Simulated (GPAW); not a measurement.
CsPbCl3 (Pm-3m), treated twice.

```cif
data_structure
_symmetry_space_group_name_H-M 'P 1'
_symmetry_Int_Tables_number 1
_cell_length_a 5.6050
_cell_length_b 5.6050
_cell_length_c 5.6050
_cell_angle_alpha 90.000
_cell_angle_beta 90.000
_cell_angle_gamma 90.000
_cell_volume 176.09
loop_
_atom_site_label
_atom_site_type_symbol
_atom_site_fract_x
_atom_site_fract_y
_atom_site_fract_z
_atom_site_occupancy
Cs1 Cs 0.00000 0.00000 0.00000 1
Pb2 Pb 0.50000 0.50000 0.50000 1
Cl3 Cl 0.50000 0.50000 0.00000 1
Cl4 Cl 0.00000 0.50000 0.50000 1
Cl5 Cl 0.50000 0.00000 0.50000 1
```

The cell and positions come from the Crystallography Open Database and are kept as given unless a step says otherwise. Spin-orbit coupling is left out unless a run names it.

The first (GPAW, one-shot HSE06 on PBE, PAW, 4×4×4 mesh, static) moved the gap on the mesh from 1.87 eV to 2.50 eV.

Q: What gap does the second give (GPAW, G0W0 on PBE, PAW, 4×4×4 mesh, 376 bands, screening to 96 eV, Godby-Needs plasmon pole)?

2.91 eV, that is +0.41 eV from the first. The hybrid holds a fixed share of exchange, while G0W0 computes the screening of this system.

These stock PAW sets were not made for GW.

In the G0W0 run levels were corrected at 2 k points alone, so a gap called «on the mesh» is the least over those, and an edge elsewhere would be missed.

Wall times in the study that this comes from, which may hold more runs than are used here (GPAW, CsPbCl3, 5 atoms, k-mesh 4×4×4, cutoff 450 eV), all on 8 MPI ranks of Arm Neoverse V1, shared host:

| run | level | bands | screening cutoff | frequencies | wall time |
| --- | --- | --- | --- | --- | --- |
| SCF | PBE | – | – | – | 8.9 s |
| states at fixed density | PBE | 819 | – | – | 2 min |
| G0W0 | PBE | 376 | 96 eV | plasmon pole | 4.1 min |
| hybrid levels | HSE06 on PBE | – | – | – | 5 s |

Each time is that of one step. Some steps read the files of earlier runs, which need not all be listed here.

[Paths, hosts, dates, memory and timing lines, banners, echoed tables and standing remarks are left out of the program output.]

[Logs are printed without paths, hosts, clocks, repeated set-up lines and the standing remarks that a program may print on its own settings, such as how far it seeks lower states.]

[Runs of the session that timed out or met a known fault of the program may be left out.]

[Hosts, paths, dates, database ids (printed as entryN), source tags and the programs' standing remarks are cut or masked in the printed files.]
